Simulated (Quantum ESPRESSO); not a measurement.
**NdCoO3: parallel and opposed starts**

A self-consistent run ends on one state, which hangs on the start. Several orders of NdCoO3 are started in Quantum ESPRESSO and their energies compared.

Calculated with Quantum ESPRESSO 7.5; PBE; plane waves with SSSP 1.3 efficiency PBE potentials, no spin-orbit coupling.

## (1) Set-up

It takes space group Pm-3m (No. 221, cubic). Conventional cell: a = 3.770 Å, b = 3.770 Å, c = 3.770 Å, α = 90.00°, β = 90.00°, γ = 90.00°. Nearest to Nd lie 12 O at 2.67 Å. Nearest to Co lie 6 O at 1.89 Å. Nearest to O lie 2 Co at 1.89 Å and 4 Nd at 2.67 Å. Farther neighbours and most contacts between anions are not listed.

As a file:

```cif
data_structure
_symmetry_space_group_name_H-M 'Pm-3m'
_symmetry_Int_Tables_number 221
_cell_length_a 3.7700
_cell_length_b 3.7700
_cell_length_c 3.7700
_cell_angle_alpha 90.000
_cell_angle_beta 90.000
_cell_angle_gamma 90.000
_cell_volume 53.58
loop_
_atom_site_label
_atom_site_type_symbol
_atom_site_symmetry_multiplicity
_atom_site_Wyckoff_symbol
_atom_site_fract_x
_atom_site_fract_y
_atom_site_fract_z
_atom_site_occupancy
Nd1 Nd 1 a 0.00000 0.00000 0.00000 1
Co1 Co 1 b 0.50000 0.50000 0.50000 1
O1 O 3 c 0.50000 0.50000 0.00000 1
```

The cell comes from the Crystallography Open Database.

## (2) Run 1 (ferro ++)

The signs are those of the starting moments on the seeded atoms, the atoms that are given a moment.

pw.in

```
&CONTROL
  calculation = 'scf'
  prefix = 'pwscf'
  outdir = './tmp'
  pseudo_dir = './pseudo'
  disk_io = 'nowf'
/
&SYSTEM
  ibrav = 0
  nat = 5
  ntyp = 3
  ecutwfc = 55
  ecutrho = 440
  nbnd = 37
  occupations = 'smearing'
  smearing = 'fd'
  degauss = 0.00999582
  nspin = 2
  starting_magnetization(1) = 0.2143
  starting_magnetization(2) = 0.1765
  starting_magnetization(3) = 0
/
&ELECTRONS
  conv_thr = 1d-08
  electron_maxstep = 150
  mixing_beta = 0.3
/
ATOMIC_SPECIES
Nd    144.2420 Nd.paw.z_14.atompaw.wentzcovitch.v1.2.upf
Co     58.9332 Co_pbe_v1.2.uspp.F.UPF
O      15.9990 O.pbe-n-kjpaw_psl.0.1.UPF
CELL_PARAMETERS angstrom
   3.7700000000    0.0000000000    0.0000000000
   0.0000000000    3.7700000000    0.0000000000
   0.0000000000    0.0000000000    3.7700000000
ATOMIC_POSITIONS crystal
Nd      0.0000000000    0.0000000000    0.0000000000
Co      0.5000000000    0.5000000000    0.5000000000
O       0.5000000000    0.5000000000    0.0000000000
O       0.0000000000    0.5000000000    0.5000000000
O       0.5000000000    0.0000000000    0.5000000000
K_POINTS automatic
6 6 6 0 0 0
```

Run with:

```
> OMP_NUM_THREADS=1 mpirun -n 2 pw.x -nk 2 -in pw.in > pw.out
```

The program printed:

```text
Program PWSCF v.7.5 starts

     file Nd.paw.z_14.atompaw.wentzcovitch.v1.2.upf: wavefunction(s)  6S 0P 5D 0D 0F renormalized
     file O.pbe-n-kjpaw_psl.0.1.UPF: wavefunction(s)  2P renormalized
     Message from routine setup:
     using ibrav=0 with symmetry is DISCOURAGED, use correct ibrav instead

     K-points division:     npool     =       2
     Subspace diagonalization in iterative solution of the eigenvalue problem:

     G-vector sticks info
     --------------------
     sticks:   dense  smooth     PW     G-vecs:    dense   smooth      PW
     Sum        1781     885    277                56259    19933    3407

     Using Slab Decomposition

     bravais-lattice index     =            0
     lattice parameter (alat)  =       7.1243  a.u.
     unit-cell volume          =     361.5935 (a.u.)^3
     number of atoms/cell      =            5
     number of atomic types    =            3
     number of electrons       =        49.00
     number of Kohn-Sham states=           37
     kinetic-energy cutoff     =      55.0000  Ry
     charge density cutoff     =     440.0000  Ry
     scf convergence threshold =      1.0E-08
     mixing beta               =       0.3000
     number of iterations used =            8  plain     mixing
     Exchange-correlation= SLA  PW   PBX  PBC
                           (   1   4   3   4   0   0   0)

     celldm(1)=   7.124267  celldm(2)=   0.000000  celldm(3)=   0.000000
     celldm(4)=   0.000000  celldm(5)=   0.000000  celldm(6)=   0.000000

     crystal axes: (cart. coord. in units of alat)
               a(1) = (   1.000000   0.000000   0.000000 )
               a(2) = (   0.000000   1.000000   0.000000 )
               a(3) = (   0.000000   0.000000   1.000000 )

     reciprocal axes: (cart. coord. in units 2 pi/alat)
               b(1) = (  1.000000  0.000000  0.000000 )
               b(2) = (  0.000000  1.000000  0.000000 )
               b(3) = (  0.000000  0.000000  1.000000 )

     PseudoPot. # 1 for Nd read from file:
     Nd.paw.z_14.atompaw.wentzcovitch.v1.2.upf
     Pseudo is Projector augmented-wave + core cor, Zval = 14.0
     Generated using ATOMPAW code
     Shape of augmentation charge: BESSEL
     Using radial grid of 1105 points,  8 beta functions with:
                l(1) =   0
                l(2) =   0
                l(3) =   1
                l(4) =   1
                l(5) =   2
                l(6) =   2
                l(7) =   3
                l(8) =   3
     Q(r) pseudized with 0 coefficients

     PseudoPot. # 2 for Co read from file:
     Co_pbe_v1.2.uspp.F.UPF
     Pseudo is Ultrasoft + core correction, Zval = 17.0
     Generated by new atomic code, or converted to UPF format
     Using radial grid of  863 points,  6 beta functions with:
                l(1) =   0
                l(2) =   0
                l(3) =   1
                l(4) =   1
                l(5) =   2
                l(6) =   2
     Q(r) pseudized with  8 coefficients,  rinner =    1.200   1.200   1.200
                                                       1.200   1.200

     PseudoPot. # 3 for O  read from file:
     O.pbe-n-kjpaw_psl.0.1.UPF
     Pseudo is Projector augmented-wave + core cor, Zval =  6.0
     Generated using "atomic" code by A. Dal Corso  v.5.0.99 svn rev. 10869
     Shape of augmentation charge: BESSEL
     Using radial grid of 1095 points,  4 beta functions with:
                l(1) =   0
                l(2) =   0
                l(3) =   1
                l(4) =   1
     Q(r) pseudized with 0 coefficients

     atomic species   valence    mass     pseudopotential
     Nd               14.00   144.24200     Nd( 1.00)
     Co               17.00    58.93320     Co( 1.00)
     O                 6.00    15.99900     O ( 1.00)

     Starting magnetic structure
     atomic species   magnetization
     Nd              0.214
     Co              0.176
     O               0.000

     48 Sym. Ops., with inversion, found

   Cartesian axes

     site n.     atom                  positions (alat units)
         1        Nd     tau(   1) = (   0.0000000   0.0000000   0.0000000  )
         2        Co     tau(   2) = (   0.5000000   0.5000000   0.5000000  )
         3        O      tau(   3) = (   0.5000000   0.5000000   0.0000000  )
         4        O      tau(   4) = (   0.0000000   0.5000000   0.5000000  )
         5        O      tau(   5) = (   0.5000000   0.0000000   0.5000000  )

     number of k points=    20  Fermi-Dirac smearing, width (Ry)=  0.0100
                       cart. coord. in units 2pi/alat
        k(    1) = (   0.0000000   0.0000000   0.0000000), wk =   0.0046296
        k(    2) = (   0.0000000   0.0000000   0.1666667), wk =   0.0277778
        k(    3) = (   0.0000000   0.0000000   0.3333333), wk =   0.0277778
        k(    4) = (   0.0000000   0.0000000  -0.5000000), wk =   0.0138889
        k(    5) = (   0.0000000   0.1666667   0.1666667), wk =   0.0555556
        [... 15 further k-points ...]

     Dense  grid:    56259 G-vectors     FFT dimensions: (  48,  48,  48)

     Smooth grid:    19933 G-vectors     FFT dimensions: (  36,  36,  36)

     Check: negative core charge=   -0.000012
     Generating pointlists ...
     new r_m :   0.2917 (alat units)  2.0780 (a.u.) for type    1
     new r_m :   0.2063 (alat units)  1.4694 (a.u.) for type    2
     new r_m :   0.2063 (alat units)  1.4694 (a.u.) for type    3

     Initial potential from superposition of free atoms

     starting charge      47.9938, renormalised to      49.0000
     Starting wfcs are   57 randomized atomic wfcs
     Checking if some PAW data can be deallocated...

     Self-consistent Calculation

     iteration #  1     ecut=    55.00 Ry     beta= 0.30
     Davidson diagonalization with overlap
     ethr =  1.00E-02,  avg # of iterations =  2.0

     total energy              =    -955.16252286 Ry
     estimated scf accuracy    <      13.97784726 Ry

     total magnetization       =     8.85 Bohr mag/cell
     absolute magnetization    =     8.92 Bohr mag/cell

     iteration #  2     ecut=    55.00 Ry     beta= 0.30
     Davidson diagonalization with overlap
     ethr =  1.00E-02,  avg # of iterations =  3.8

     total energy              =    -962.19362347 Ry
     estimated scf accuracy    <      30.71390590 Ry

     total magnetization       =     0.37 Bohr mag/cell
     absolute magnetization    =     0.43 Bohr mag/cell

     iteration #  3     ecut=    55.00 Ry     beta= 0.30
     Davidson diagonalization with overlap
     ethr =  1.00E-02,  avg # of iterations =  2.5

     total energy              =    -961.58695381 Ry
     estimated scf accuracy    <      14.98364311 Ry

     total magnetization       =     0.50 Bohr mag/cell
     absolute magnetization    =     0.58 Bohr mag/cell

     [... further iterations left out ...]

     iteration # 43     ecut=    55.00 Ry     beta= 0.30
     Davidson diagonalization with overlap
     ethr =  9.81E-10,  avg # of iterations =  1.7

     total energy              =    -961.22137055 Ry
     estimated scf accuracy    <       0.00000046 Ry

     total magnetization       =     4.03 Bohr mag/cell
     absolute magnetization    =     4.15 Bohr mag/cell

     iteration # 44     ecut=    55.00 Ry     beta= 0.30
     Davidson diagonalization with overlap
     ethr =  9.46E-10,  avg # of iterations =  1.0

     total energy              =    -961.22137054 Ry
     estimated scf accuracy    <       0.00000038 Ry

     total magnetization       =     4.03 Bohr mag/cell
     absolute magnetization    =     4.15 Bohr mag/cell

     iteration # 45     ecut=    55.00 Ry     beta= 0.30
     Davidson diagonalization with overlap
     ethr =  7.83E-10,  avg # of iterations =  1.0

     total energy              =    -961.22137055 Ry
     estimated scf accuracy    <       0.00000003 Ry

     total magnetization       =     4.03 Bohr mag/cell
     absolute magnetization    =     4.15 Bohr mag/cell

     iteration # 46     ecut=    55.00 Ry     beta= 0.30
     Davidson diagonalization with overlap
     ethr =  7.09E-11,  avg # of iterations =  1.0

     Magnetic moment per site  (integrated on atomic sphere of radius R)
     atom   1 (R=0.292)  charge= 10.5183  magn=  3.0131
     atom   2 (R=0.206)  charge= 14.0384  magn=  0.8745
     atom   3 (R=0.206)  charge=  5.2160  magn= -0.0148
     atom   4 (R=0.206)  charge=  5.2160  magn= -0.0148
     atom   5 (R=0.206)  charge=  5.2160  magn= -0.0148

     End of self-consistent calculation

     [... lines left out ...]
     the Fermi energy is    14.6292 ev

!    total energy              =    -961.22137055 Ry
     estimated scf accuracy    <          7.9E-09 Ry
     smearing contrib. (-TS)   =      -0.03434803 Ry
     internal energy E=F+TS    =    -961.18702252 Ry

     The total energy is F=E-TS. E is the sum of the following terms:
     one-electron contribution =    -231.41897848 Ry
     hartree contribution      =     154.68563648 Ry
     xc contribution           =     -69.30126715 Ry
     ewald contribution        =    -356.85984616 Ry
     one-center paw contrib.   =    -458.29256721 Ry

     total magnetization       =     4.03 Bohr mag/cell
     absolute magnetization    =     4.15 Bohr mag/cell

     convergence has been achieved in  46 iterations

=------------------------------------------------------------------------------=
   JOB DONE.
=------------------------------------------------------------------------------=
```

Run time: 4.3 min. Hardware: 2 MPI ranks of Arm Neoverse V1, shared host; peak memory 0.78 GiB; 8.6 min of CPU time.

Spin moment in the atom's sphere by atom:

| atom | spin moment in the atom's sphere (μB) |
| --- | --- |
| Nd1 | 3.01 |
| Co2 | 0.87 |
| O3 | -0.01 |
| O4 | -0.01 |
| O5 | -0.01 |

Read from the output:

```yaml
smearing_term_ts: 0.4673 eV
magnetization: 4.028 μB
absolute_magnetization: 4.153 μB
final_state: ferromagnetic
```

Spin density in the ac plane at fractional y = 0.500, with atoms of Co and O within 0.2 Å of it.

Ten even steps from '0' (-0.1 e/Å³) to '9' (3.0 e/Å³), each cell a mean:
```
00000000000000
00000000000000
00000000000000
00000000000000
00000001000000
00000134200000
00000269410000
00000146300000
00000012100000
00000000000000
00000000000000
00000000000000
00000000000000
00000000000000
```
Columns run along a (3.8 Å), rows up along c (3.8 Å). Atoms in or near the plane, at fractional coordinates: Co at (0.50, 0.50), O at (0.50, 0.00), O at (0.00, 0.50).

Valence density in the ac plane at fractional y = 0.500, with atoms of Co and O within 0.2 Å of it. It is the smooth field of the valence electrons, not physical close to the nuclei.

Ten steps, logarithmic in the rise over the least value, from '0' (0 e/Å³) to '9' (43 e/Å³), each cell a mean:
```
00002455531000
00001344321000
00001122210000
11000122110011
33211344421123
54312578741235
55322699842245
55322689742245
43211466531134
22101122210112
00000122110000
00001233320000
00002355431000
00002455531000
```
Columns run along a (3.8 Å), rows up along c (3.8 Å). Atoms in or near the plane, at fractional coordinates: Co at (0.50, 0.50), O at (0.50, 0.00), O at (0.00, 0.50).

(Continued in part 2 of 2.)

[Logs and program files are shortened in this print: banners, set-up blocks, solver, clock and traceback lines can be left out without a mark of their own.]

[Logs are printed without paths, hosts, clocks, repeated set-up lines and the standing remarks that a program may print on its own settings, such as how far it seeks lower states.]

[Hosts, paths, dates, database ids (printed as entryN), source tags and the programs' standing remarks are cut or masked in the printed files.]

[Where a cell is said to come from a database of computed structures, the database is the Materials Project.]
